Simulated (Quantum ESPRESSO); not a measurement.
# Mn3ZnC: parallel and opposed starts

A self-consistent run ends on one state, which hangs on the start. Several orders of Mn3ZnC are started in Quantum ESPRESSO and their energies compared.

Program: Quantum ESPRESSO 7.5. Level of theory: LDA; plane waves with GBRV 1.5 LDA potentials, no spin-orbit coupling. Results are calculated unless marked as measured.

## 1. The starting structure

The structure is cubic, space group Pm-3m (No. 221). The conventional cell has a = 3.876 Å, b = 3.876 Å, c = 3.876 Å, α = 90.00°, β = 90.00°, γ = 90.00°. Nearest to Mn lie 2 C at 1.94 Å and 8 Mn at 2.74 Å and 4 Zn at 2.74 Å. Zn has 12 Mn at 2.74 Å nearest. Nearest to C lie 6 Mn at 1.94 Å. Farther neighbours are not listed.

The cell comes from Materials Project 2023-11-01, a database of computed structures, and need not be the stable phase.

## 2. Start 1: ferro +++

The signs are those of the starting moments on the seeded atoms, the atoms that are given a moment.

Contents of pw.in:

```
&CONTROL
  calculation = 'scf'
  prefix = 'pwscf'
  outdir = './tmp'
  pseudo_dir = './pseudo'
  disk_io = 'nowf'
/
&SYSTEM
  ibrav = 0
  celldm(1) = 8
  nat = 5
  ntyp = 3
  ecutwfc = 40
  ecutrho = 280
  nbnd = 50
  occupations = 'smearing'
  smearing = 'fd'
  degauss = 0.00734986
  nspin = 2
  starting_magnetization(1) = 0.2333
  starting_magnetization(2) = 0
  starting_magnetization(3) = 0
/
&ELECTRONS
  conv_thr = 1d-08
  electron_maxstep = 150
  mixing_beta = 0.3
/
ATOMIC_SPECIES
Mn     54.9380 mn_lda_v1.5.uspp.F.UPF
Zn     65.3800 zn_lda_v1.uspp.F.UPF
C      12.0110 c_lda_v1.2.uspp.F.UPF
CELL_PARAMETERS alat
   0.9154629394817    0.0000000000000    0.0000000000000
   0.0000000000000    0.9154629394817    0.0000000000000
   0.0000000000000    0.0000000000000    0.9154629394817
ATOMIC_POSITIONS crystal
Mn      0.0000000000    0.5000000000    0.5000000000
Mn      0.5000000000    0.5000000000    0.0000000000
Mn      0.5000000000    0.0000000000    0.5000000000
Zn      0.0000000000    0.0000000000    0.0000000000
C       0.5000000000    0.5000000000    0.5000000000
K_POINTS automatic
8 8 8 0 0 0
```

The run is started by

```sh
> OMP_NUM_THREADS=1 mpirun -n 4 pw.x -nk 4 -in pw.in > pw.out
```

Output:

```text
Program PWSCF v.7.5 starts

     Message from routine setup:
     using ibrav=0 with symmetry is DISCOURAGED, use correct ibrav instead

     K-points division:     npool     =       4
     Subspace diagonalization in iterative solution of the eigenvalue problem:

     G-vector sticks info
     --------------------
     sticks:   dense  smooth     PW     G-vecs:    dense   smooth      PW
     Sum        1201     673    213                31103    13397    2325

     Using Slab Decomposition

     bravais-lattice index     =            0
     lattice parameter (alat)  =       8.0000  a.u.
     unit-cell volume          =     392.8188 (a.u.)^3
     number of atoms/cell      =            5
     number of atomic types    =            3
     number of electrons       =        69.00
     number of Kohn-Sham states=           50
     kinetic-energy cutoff     =      40.0000  Ry
     charge density cutoff     =     280.0000  Ry
     scf convergence threshold =      1.0E-08
     mixing beta               =       0.3000
     number of iterations used =            8  plain     mixing
     Exchange-correlation= SLA  PZ   NOGX NOGC
                           (   1   1   0   0   0   0   0)

     celldm(1)=   8.000000  celldm(2)=   0.000000  celldm(3)=   0.000000
     celldm(4)=   0.000000  celldm(5)=   0.000000  celldm(6)=   0.000000

     crystal axes: (cart. coord. in units of alat)
               a(1) = (   0.915463   0.000000   0.000000 )
               a(2) = (   0.000000   0.915463   0.000000 )
               a(3) = (   0.000000   0.000000   0.915463 )

     reciprocal axes: (cart. coord. in units 2 pi/alat)
               b(1) = (  1.092344  0.000000  0.000000 )
               b(2) = (  0.000000  1.092344  0.000000 )
               b(3) = (  0.000000  0.000000  1.092344 )

     PseudoPot. # 1 for Mn read from file:
     mn_lda_v1.5.uspp.F.UPF
     Pseudo is Ultrasoft + core correction, Zval = 15.0
     Generated by new atomic code, or converted to UPF format
     Using radial grid of  859 points,  6 beta functions with:
                l(1) =   0
                l(2) =   0
                l(3) =   1
                l(4) =   1
                l(5) =   2
                l(6) =   2
     Q(r) pseudized with  8 coefficients,  rinner =    0.950   0.950   0.950
                                                       0.950   0.950

     PseudoPot. # 2 for Zn read from file:
     zn_lda_v1.uspp.F.UPF
     Pseudo is Ultrasoft, Zval = 20.0
     Generated by new atomic code, or converted to UPF format
     Using radial grid of  943 points,  6 beta functions with:
                l(1) =   0
                l(2) =   0
                l(3) =   1
                l(4) =   1
                l(5) =   2
                l(6) =   2
     Q(r) pseudized with  8 coefficients,  rinner =    1.100   1.100   1.100
                                                       1.100   1.100

     PseudoPot. # 3 for C  read from file:
     c_lda_v1.2.uspp.F.UPF
     Pseudo is Ultrasoft + core correction, Zval =  4.0
     Generated by new atomic code, or converted to UPF format
     Using radial grid of  721 points,  4 beta functions with:
                l(1) =   0
                l(2) =   0
                l(3) =   1
                l(4) =   1
     Q(r) pseudized with  8 coefficients,  rinner =    1.100   1.100   1.100

     atomic species   valence    mass     pseudopotential
     Mn               15.00    54.93800     Mn( 1.00)
     Zn               20.00    65.38000     Zn( 1.00)
     C                 4.00    12.01100     C ( 1.00)

     Starting magnetic structure
     atomic species   magnetization
     Mn              0.233
     Zn              0.000
     C               0.000

     48 Sym. Ops., with inversion, found

   Cartesian axes

     site n.     atom                  positions (alat units)
         1        Mn     tau(   1) = (   0.0000000   0.4577315   0.4577315  )
         2        Mn     tau(   2) = (   0.4577315   0.4577315   0.0000000  )
         3        Mn     tau(   3) = (   0.4577315   0.0000000   0.4577315  )
         4        Zn     tau(   4) = (   0.0000000   0.0000000   0.0000000  )
         5        C      tau(   5) = (   0.4577315   0.4577315   0.4577315  )

     number of k points=    35  Fermi-Dirac smearing, width (Ry)=  0.0073
                       cart. coord. in units 2pi/alat
        k(    1) = (   0.0000000   0.0000000   0.0000000), wk =   0.0019531
        k(    2) = (   0.0000000   0.0000000   0.1365429), wk =   0.0117188
        k(    3) = (   0.0000000   0.0000000   0.2730859), wk =   0.0117188
        k(    4) = (   0.0000000   0.0000000   0.4096288), wk =   0.0117188
        k(    5) = (   0.0000000   0.0000000  -0.5461718), wk =   0.0058594
        [... 30 further k-points ...]

     Dense  grid:    31103 G-vectors     FFT dimensions: (  40,  40,  40)

     Smooth grid:    13397 G-vectors     FFT dimensions: (  30,  30,  30)

     Check: negative core charge=   -0.000058
     Generating pointlists ...
     new r_m :   0.1888 (alat units)  1.5105 (a.u.) for type    1
     new r_m :   0.2670 (alat units)  2.1362 (a.u.) for type    2
     new r_m :   0.1888 (alat units)  1.5105 (a.u.) for type    3

     Initial potential from superposition of free atoms

     starting charge      67.4997, renormalised to      69.0000
     Starting wfcs are   56 randomized atomic wfcs

     Self-consistent Calculation

     iteration #  1     ecut=    40.00 Ry     beta= 0.30
     Davidson diagonalization with overlap
     ethr =  1.00E-02,  avg # of iterations =  2.7

     total energy              =   -1095.38854413 Ry
     estimated scf accuracy    <      26.19262337 Ry

     total magnetization       =     7.06 Bohr mag/cell
     absolute magnetization    =     7.31 Bohr mag/cell

     iteration #  2     ecut=    40.00 Ry     beta= 0.30
     Davidson diagonalization with overlap
     ethr =  1.00E-02,  avg # of iterations =  2.4

     total energy              =   -1105.85467302 Ry
     estimated scf accuracy    <      14.32630653 Ry

     total magnetization       =     5.72 Bohr mag/cell
     absolute magnetization    =     6.02 Bohr mag/cell

     iteration #  3     ecut=    40.00 Ry     beta= 0.30
     Davidson diagonalization with overlap
     ethr =  1.00E-02,  avg # of iterations =  2.0

     total energy              =   -1106.43871091 Ry
     estimated scf accuracy    <       2.31020556 Ry

     total magnetization       =     7.26 Bohr mag/cell
     absolute magnetization    =     7.89 Bohr mag/cell

     [... further iterations left out ...]

     iteration # 13     ecut=    40.00 Ry     beta= 0.30
     Davidson diagonalization with overlap
     ethr =  2.55E-08,  avg # of iterations =  1.5

     total energy              =   -1106.33282630 Ry
     estimated scf accuracy    <       0.00001509 Ry

     total magnetization       =     6.35 Bohr mag/cell
     absolute magnetization    =     6.89 Bohr mag/cell

     iteration # 14     ecut=    40.00 Ry     beta= 0.30
     Davidson diagonalization with overlap
     ethr =  2.19E-08,  avg # of iterations =  2.1

     total energy              =   -1106.33283630 Ry
     estimated scf accuracy    <       0.00000144 Ry

     total magnetization       =     6.32 Bohr mag/cell
     absolute magnetization    =     6.87 Bohr mag/cell

     iteration # 15     ecut=    40.00 Ry     beta= 0.30
     Davidson diagonalization with overlap
     ethr =  2.08E-09,  avg # of iterations =  2.0

     total energy              =   -1106.33283656 Ry
     estimated scf accuracy    <       0.00000004 Ry

     total magnetization       =     6.32 Bohr mag/cell
     absolute magnetization    =     6.87 Bohr mag/cell

     iteration # 16     ecut=    40.00 Ry     beta= 0.30
     Davidson diagonalization with overlap
     ethr =  6.42E-11,  avg # of iterations =  2.2

     Magnetic moment per site  (integrated on atomic sphere of radius R)
     atom   1 (R=0.189)  charge= 11.9749  magn=  1.8784
     atom   2 (R=0.189)  charge= 11.9749  magn=  1.8784
     atom   3 (R=0.189)  charge= 11.9749  magn=  1.8784
     atom   4 (R=0.267)  charge= 18.9207  magn= -0.0461
     atom   5 (R=0.189)  charge=  3.0520  magn= -0.1361

     End of self-consistent calculation

     [... lines left out ...]
     the Fermi energy is    15.3006 ev

!    total energy              =   -1106.33283661 Ry
     estimated scf accuracy    <          6.3E-09 Ry
     smearing contrib. (-TS)   =      -0.01116505 Ry
     internal energy E=F+TS    =   -1106.32167157 Ry

     The total energy is F=E-TS. E is the sum of the following terms:
     one-electron contribution =    -640.53014715 Ry
     hartree contribution      =     353.49843014 Ry
     xc contribution           =    -123.83856873 Ry
     ewald contribution        =    -695.45138583 Ry

     total magnetization       =     6.32 Bohr mag/cell
     absolute magnetization    =     6.87 Bohr mag/cell

     convergence has been achieved in  16 iterations

=------------------------------------------------------------------------------=
   JOB DONE.
=------------------------------------------------------------------------------=
```

The job ended after 23 s (4 MPI ranks of Intel Xeon 6975P-C (Granite Rapids), shared host; peak memory 0.48 GiB).

Spin moment in the atom's sphere by atom:

```tsv
atom	spin moment in the atom's sphere (μB)
Mn1	1.88
Mn2	1.88
Mn3	1.88
Zn4	-0.05
C5	-0.14
```

Read from the output:

* smearing term TS: 0.1519 eV
* magnetization: 6.325 μB
* absolute magnetization: 6.869 μB
* final state: ferromagnetic

(Part 1 of 2 ends here.)

[Logs and program files are shortened in this print: banners, set-up blocks, solver, clock and traceback lines can be left out without a mark of their own.]

[Logs are printed without paths, hosts, clocks, repeated set-up lines and the standing remarks that a program may print on its own settings, such as how far it seeks lower states.]

[Hosts, paths, dates, database ids (printed as entryN), source tags and the programs' standing remarks are cut or masked in the printed files.]

[Where a cell is said to come from a database of computed structures, the database is the Materials Project.]
